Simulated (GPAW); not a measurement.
# Angle-resolved view of monolayer T-HfS2, strain +3 %, part 2 of 3

Wanted: the bands by layer, the work function or ionisation potential, and valence spectra of monolayer T-HfS2, strain +3 %. Spin–orbit coupling is left out of the bands unless a step names it.

GPAW 26.7.0; DFT, PBEsol, PAW datasets of GPAW, plane waves, scalar-relativistic.

So far, gap on the k-mesh (eV): step 2 (relaxation) 1.59.

### 3. Bands by layer

The main run: bands along the zone's path, the DOS and the planar potential.

File run.py:

```python
import json
import numpy as np
from ase import Atoms
from ase.parallel import paropen
from gpaw import GPAW, PW, FermiDirac, Mixer, MixerDif, setup_paths

setup_paths.insert(0, '.')
atoms = Atoms(['S', 'Hf', 'S'],
              cell=[[3.748854, 0.0, 0.0], [-1.874427, 3.246603, 0.0], [0.0, 0.0, 17.858806]],
              scaled_positions=[[0.333334, 0.666667, 0.576965], [-0.0, -0.0, 0.5], [0.666666, 0.333333, 0.423035]],
              pbc=(True, True, True))
params = dict(mode=PW(420),
              xc='PBEsol',
              kpts={'size': (12, 12, 1), 'gamma': True},
              occupations=FermiDirac(0.02),
              nbands=-8,
              maxiter=200,
              txt='gs.txt',
              mixer=Mixer(0.05, 8, 80))
atoms.calc = calc = GPAW(**params)
atoms.get_potential_energy()
ef = calc.get_fermi_level()
nk, ns = len(calc.get_ibz_k_points()), calc.get_number_of_spins()
out = dict(free=atoms.get_potential_energy(force_consistent=True), ef=ef, nel=calc.get_number_of_electrons(), cell=atoms.cell[:], frac=atoms.get_scaled_positions(wrap=False),
           eig=[[calc.get_eigenvalues(k, s) for k in range(nk)] for s in range(ns)], forces=atoms.get_forces(apply_constraint=False))
out['v'] = calc.get_electrostatic_potential().mean(axis=(0, 1))
out['site_potential'] = calc.get_atomic_electrostatic_potentials()
dos = calc.dos(shift_fermi_level=False)
e = ef + np.arange(-30, 12, 0.05)
out['e'], out['dos'] = e - ef, dos.raw_dos(e, width=0.12)
kpts = [[0.333333, 0.333333, 0.0], [0.316667, 0.316667, 0.0], [0.3, 0.3, 0.0], [0.283333, 0.283333, 0.0], ..., [0.35, 0.3, 0.0]]  # list cut here
bands = calc.fixed_density(kpts=kpts, symmetry='off', txt='bands.txt', convergence={'bands': -2})
out['band_e'] = [[bands.get_eigenvalues(k, s) for k in range(len(kpts))] for s in range(ns)]
bands.write('bands.gpw', mode='all')
with paropen('out.json', 'w') as f:
    json.dump(out, f, default=lambda a: a.tolist())
```

Started as:

```
$ gpaw-setup -f PBEsol S > setup.log
$ gpaw-setup -f PBEsol Hf > setup.log
$ OMP_NUM_THREADS=1 mpirun -n 2 gpaw python run.py > run.log
```

Numbers of over 12 decimals in the logs are rounded to 6 here.

The log of the run:

```text
__  _  _
 | _ |_)|_||  |
 |__||  | ||/\| - 26.7.0

units:  Angstrom and eV
cores:  2
OpenMP: True

Versions:

Paths:
        _gpaw.cpython-312-x86_64-linux-gnu.so

Git-hashes:

OMP_NUM_THREADS: 1

Environment variables:
  GPAW_CPUPY:          False
  GPAW_DEBUG:          False
  GPAW_MPI_BACKEND:    cgpaw
  GPAW_MPI_OPTIONS:    None
  GPAW_NO_C_EXTENSION: False
  GPAW_NO_GPU_MPI:     False
  GPAW_TRACE:          False
  GPAW_USE_GPUS:       False

Input parameters:
  mode=PW(ecut=420.0),
  kpts=MonkhorstPack(size=(12, 12, 1), gamma=True),
  maxiter=200,
  mixer=Pulay(name='pulay', nmaxold=8, beta=0.05, weight=80, sigma=0.015, g_ss=None),
  nbands=-8,
  occupations=Occupations(name='fermi-dirac', width=0.02, fixmagmom=False),
  xc=XC(name='PBEsol')

Diagonalizing LCAO Hamiltonian
Converting LCAO to pw mode

        S

       Hf
            S

Atoms  # Å, Bohr magnetons
|   | symbol |        x |        y |         z |    initial magnetic moments |
|---|--------|----------|----------|-----------|-----------------------------|
| 0 |      S | 0.000002 | 2.164403 | 10.303906 | ( 0.0000,  0.0000,  0.0000) |
| 1 |     Hf | 0.000000 | 0.000000 |  8.929403 | ( 0.0000,  0.0000,  0.0000) |
| 2 |      S | 1.874425 | 1.082200 |  7.554900 | ( 0.0000,  0.0000,  0.0000) |

Unit cell  # Å
| periodic |         x |        y |         z |   lengths |     angles |
|----------|-----------|----------|-----------|-----------|------------|
|      yes |  3.748854 | 0.000000 |  0.000000 |  3.748854 |  90.000000 |
|      yes | -1.874427 | 3.246603 |  0.000000 |  3.748854 |  90.000000 |
|      yes |  0.000000 | 0.000000 | 17.858806 | 17.858806 | 119.999998 |

Number of symmetries: 2
Symmetry operations  # r_c * U_cc + t_c -> r_c
|   | kind |            matrix            |
|---|------|------------------------------|
| 0 |  E   |  1, 0, 0,  0, 1, 0,  0, 0, 1 |
| 1 |  i   | -1, 0, 0,  0,-1, 0,  0, 0,-1 |

BZ-sampling:
  Number of BZ points: 144
  Number of IBZ points: 74

  Monkhorst-Pack size: [12, 12, 1]
  Monkhorst-Pack shift: [0.041667, 0.041667, 0.0]

K-points  # in reciprocal-cell coordinates
|     |                                coordinates |     weight |
|-----|--------------------------------------------|------------|
|   0 | ( -0.00000000,  -0.00000000,   0.00000000) | 0.00694444 |
|   1 | ( -0.00000000,   0.08333333,   0.00000000) | 0.01388889 |
|   2 | ( -0.00000000,   0.16666667,   0.00000000) | 0.01388889 |
|   3 | ( -0.00000000,   0.25000000,   0.00000000) | 0.01388889 |
|   4 | ( -0.00000000,   0.33333333,   0.00000000) | 0.01388889 |
|   5 | ( -0.00000000,   0.41666667,   0.00000000) | 0.01388889 |
|   6 | ( -0.00000000,   0.50000000,   0.00000000) | 0.00694444 |
|   7 | (  0.08333333,  -0.41666667,   0.00000000) | 0.01388889 |
|   8 | (  0.08333333,  -0.33333333,   0.00000000) | 0.01388889 |
|   9 | (  0.08333333,  -0.25000000,   0.00000000) | 0.01388889 |
| ... |                                            |            |
|  73 | (  0.50000000,   0.50000000,   0.00000000) | 0.00694444 |

Plane wave coefficients: 4271
Cutoff: 420.0 eV

Spin-components: 1 (collinear spins)
Bands:           20
Projectors:      16
Spin-degeneracy: 2
Datatype:        complex128

  Storage: CPU
  Wave functions: 100_853_120 bytes (50_426_560 per core)
  Projectors: 115_981_088 bytes (57_990_544 per core)

Parallelization:
  kpt:    2
  domain: 1
  band:   1

Density:
  Valence electrons: 24.0
  Components: 1
  Grid points: [18 18 90]
  Charge: 0.0  # |e|

Potential:
  Grid points: [18 18 90]

species:
  S:
    name:    Sulfur
    Z:       16.0
    valence: 6
    core:    10
    charge:  0.0  # [|e|]
    compensation charges:
      type: gauss
      rc: 0.24  # [Å]
      lmax: 2
    cutoffs:
      filter: 1.77  # [Å]
      core: 1.66  # [Å]
    projectors
    | kind |    occ | energy [eV] | rcut [Å] |
    |------|--------|-------------|----------|
    |   3s |  2.000 |     -17.192 |    0.974 |
    |   3p |  4.000 |      -6.978 |    0.979 |
    |    s |        |      10.020 |    0.974 |
    |    p |        |      20.234 |    0.979 |
    |    d |        |       0.000 |    0.900 |

    Using partial waves for S as LCAO basis

  Hf:
    name:    Hafnium
    Z:       72.0
    valence: 12
    core:    60
    charge:  0.0  # [|e|]
    compensation charges:
      type: gauss
      rc: 0.41  # [Å]
      lmax: 2
    cutoffs:
      filter: 2.36  # [Å]
      core: 4.02  # [Å]
    projectors
    | kind |    occ | energy [eV] | rcut [Å] |
    |------|--------|-------------|----------|
    |   5s |  2.000 |     -66.855 |    1.397 |
    |   6s |  2.000 |      -5.120 |    1.397 |
    |   5p |  6.000 |     -35.615 |    1.307 |
    |   6p |  0.000 |      -1.375 |    1.307 |
    |   5d |  2.000 |      -2.724 |    1.334 |
    |    d |        |      24.487 |    1.334 |

    Using partial waves for Hf as LCAO basis

Reference energy: -431442.773977  # eV

eigensolver:
  PPCG
  Converge bands: occupied
  niter=2

density mixing:
  Pulay-Mixer
  Linear mixing parameters: 0.05
  Old densities: 8
  Fourier metric: weight=80, sigma=0.015

occupation numbers:
  Fermi-Dirac:
    width: 0.0200  # eV

poisson solver:
  ecut: 3360.0  # eV

xc functional:
  name: PBEsol with 2 nearest neighbor stencil

Initialization done in: 3.515 s

convergence criteria:
- Maximum [total energy] change in last 3 cyles: 0.0005 eV / valence electron
- Maximum integral of absolute [dens]ity change: 0.0001 electrons / valence electron
- Maximum integral of absolute [eigenst]ate change: 4e-08 eV^2 / valence electron
maximum number of iterations: 200

SCF iterations
|iter     |     time |      energy | eigst |  dens |
|---------|----------|-------------|-------|-------|
|iter:   1|          |  -22.304201 | -0.09 |       |
|iter:   2|          |  -22.102816 | -1.59 | -1.01 |
|iter:   3|          |  -21.445848 | -1.29 | -1.06 |
|iter:   4|          |  -21.418554 | -2.33 | -1.38 |
|iter:   5|          |  -21.401132 | -2.11 | -1.46 |
|iter:   6|          |  -21.432113 | -2.39 | -1.72 |
|iter:   7|          |  -21.402580 | -2.72 | -1.85 |
|iter:   8|          |  -21.402485 | -3.94 | -2.66 |
|iter:   9|          |  -21.401859c| -3.95 | -2.70 |
|iter:  10|          |  -21.401844c| -4.95 | -3.22 |
|iter:  11|          |  -21.401834c| -5.50 | -3.46 |
|iter:  12|          |  -21.401834c| -6.10 | -4.14c|
|iter:  13|          |  -21.401834c| -6.60 | -4.46c|
|iter:  14|          |  -21.401834c| -7.01 | -4.76c|
|iter:  15|          |  -21.401834c| -7.46c| -5.27c|

Converged in 15 steps
SCF loop duration: 71.148 s (4.743 s/step)
Energy contributions relative to reference atoms: (reference = -431442.773977)

Energy contributions:
  Kinetic:          12.347364
  Coulomb:         -16.177969
  Zero:             -0.332941
  External:          0.000000
  Xc:              -17.238287
  Entropy:          -0.000000
  Spinorbit:         0.000000
  ----------------------------
  Free energy:     -21.401834
  Extrapolated:    -21.401834

dipole moment: (-6.822560, -11.817022, -0.000071)  # |e|*Ang

Fermi level: -2.217
Eigenvalues  # (at kpt = [-0.000, -0.000, 0.000])
| band index |      eig [eV] | occ [0-2] |
|------------|---------------|-----------|
|          0 |       -64.848 |     2.000 |
|        ... |               |           |
|          4 |       -15.565 |     2.000 |
|          5 |       -14.090 |     2.000 |
|          6 |        -6.647 |     2.000 |
|          7 |        -5.717 |     2.000 |
|          8 |        -5.717 |     2.000 |
|          9 |        -3.543 |     2.000 |
|         10 |        -3.017 |     2.000 |
|         11 |        -3.017 |     2.000 |
|         12 |        -0.985 |     0.000 |
|         13 |        -0.985 |     0.000 |
|         14 |        -0.048 |     0.000 |
|         15 |         2.448 |     0.000 |
|         16 |         2.932 |     0.000 |
|         17 |         2.932 |     0.000 |
|         18 |         2.949 |     0.000 |
|         19 |         3.709 |     0.000 |

Gap: 1.595 eV
Transition (v -> c):
  (s=0, k=0, n=11, [-0.00, -0.00, 0.00]) -> (s=0, k=67, n=12, [0.50, -0.00, 0.00])
Direct/indirect transitions are different
Direct gap: 2.031 eV
Transition at: (s=0, k=0, n=11, [-0.00, -0.00, 0.00])

Forces  # eV/Ang
|        x |        y |        z |
|----------|----------|----------|
| -0.00001 |  0.00001 |  0.00954 |  # S    0
|  0.00000 |  0.00000 |  0.00000 |  # Hf   1
|  0.00001 | -0.00001 | -0.00954 |  # S    2

Force computation time: 0.300  # s

timing:  # [seconds]
  Total:  123.249  # ━━━━━━━━━━━━━━━━━━━━━━━━━━━━━━━━━━━━━━━━━━━━━━━━━━━━━━━━
  Init:     3.018  # ━╸
  SCF:     71.148  # ━━━━━━━━━━━━━━━━━━━━━━━━━━━━━━━━╸
  Forces:   0.300  #

Max RSS: 361.574  # MiB
```

Elapsed: 2.1 min, on 2 MPI ranks of Intel Xeon at 2.80GHz (Skylake/Cascade Lake), shared host.

This step gave:

```yaml
free_energy: -21.40 eV
fermi_energy: -2.217 eV
gap_on_the_k_mesh: 1.595 eV
ionisation_potential_upper_face: 6.598 eV
upper_vacuum_level_less_the_lowest_empty_level_kohn_sham_affinity: 5.004 eV
ionisation_potential_lower_face: 6.598 eV
```

A(k,E), total over k along the path and E. Zero: valence-band maximum.

Ten even steps from '0' (0.02 eV⁻¹) to '9' (3.55 eV⁻¹), each cell a mean:
```
012333565442223333320000000100
000001111100000121100000000000
222223331000000012233433332222
666531113321012334444444455566
122344431123333233100000000111
322223456764445421000000013333
000000000123442223333333321000
000000000000000000000111000000
000000000000000000000000000000
000000122225763222100000000000
000133223686568643343211100000
234311233411111322344677644432
986544333100000132111233455689
112466532111111124666666666311
134433444567776644444444433431
864456766532223466532110112358
333321000112222100133100001333
000000000000000000001233332100
000000000000000000000000000000
000000000000000000000000000000
000000000000000000000000000000
000000000000000000000000000000
```
Columns: k along the path (Å⁻¹) from 0 to 2.64; rows upwards: E (eV) from -6.90 to 5.39.

A(k,E), top over k along the path and E. Zero: valence-band maximum.

Ten even steps from '0' (0.00 eV⁻¹) to '9' (1.12 eV⁻¹), each cell a mean:
```
001222455442223322210000000000
000000011100000111000000000000
100001111000000001111100000001
222210012220001222211100011222
001222211123332111000000000000
111112233322122210000000002211
000000000011111112222222220000
000000000000000000000000000000
000000000000000000000000000000
000000122226763222100000000000
000133223586468643343211100000
234311233410001322344667644432
986544333100000032111233355689
112455431100000114566555566311
124322333444444433333444433431
754345555432222345421110112357
233321000112221100122100001232
000000000000000000000222222100
000000000000000000000000000000
000000000000000000000000000000
000000000000000000000000000000
000000000000000000000000000000
```
Columns: k along the path (Å⁻¹) from 0 to 2.64; rows upwards: E (eV) from -6.90 to 5.39.

A(k,E), middle over k along the path and E. Zero: valence-band maximum.

Ten even steps from '_' (0.00 eV⁻¹) to '@' (1.34 eV⁻¹), each cell a mean:
```
__....::::::==++==--::......::::::::--::____________________
__________........______________......______________________
--------++++==--..________________..::==++######**++====----
%%@@@@##==::....::::..______....::==**######%%%%@@@@@@@@%%%%
::::--==++====--..............::====::..__________......::::
==----::----==++######**++++##++::..______________..::----==
__________________..::++**++--::------::::::::::::::..______
______________________________________________..____________
____________________________________________________________
______________......................________________________
________......__..::----::::--::::..........________________
....::..______......__________..__......::::------::::::....
++++==--::::......______________..______....::::::::--==++++
__....::------::..................::--======------==--::..__
....::::::::----==++**********++==----::::::::::::....::::..
==--------==++**++==--::::::--==++++==::..__________..::--==
..::::::..________....::::::::..____..::::..________..::::..
__________________________________________::::::::::..______
____________________________________________________________
____________________________________________________________
____________________________________________________________
____________________________________________________________
```
Columns: k along the path (Å⁻¹) from 0 to 2.64; rows upwards: E (eV) from -6.90 to 5.39.

[end of part 2 of 3]

[Logs are printed without paths, hosts, clocks, repeated set-up lines and the standing remarks that a program may print on its own settings, such as how far it seeks lower states.]

[Hosts, paths, dates, database ids (printed as entryN), source tags and the programs' standing remarks are cut or masked in the printed files.]

[Maps of the electrostatic potential energy from the unnamed code leave out the sawtooth potential of an applied field or a dipole correction, so their vacuum need not be flat; work functions include it.]
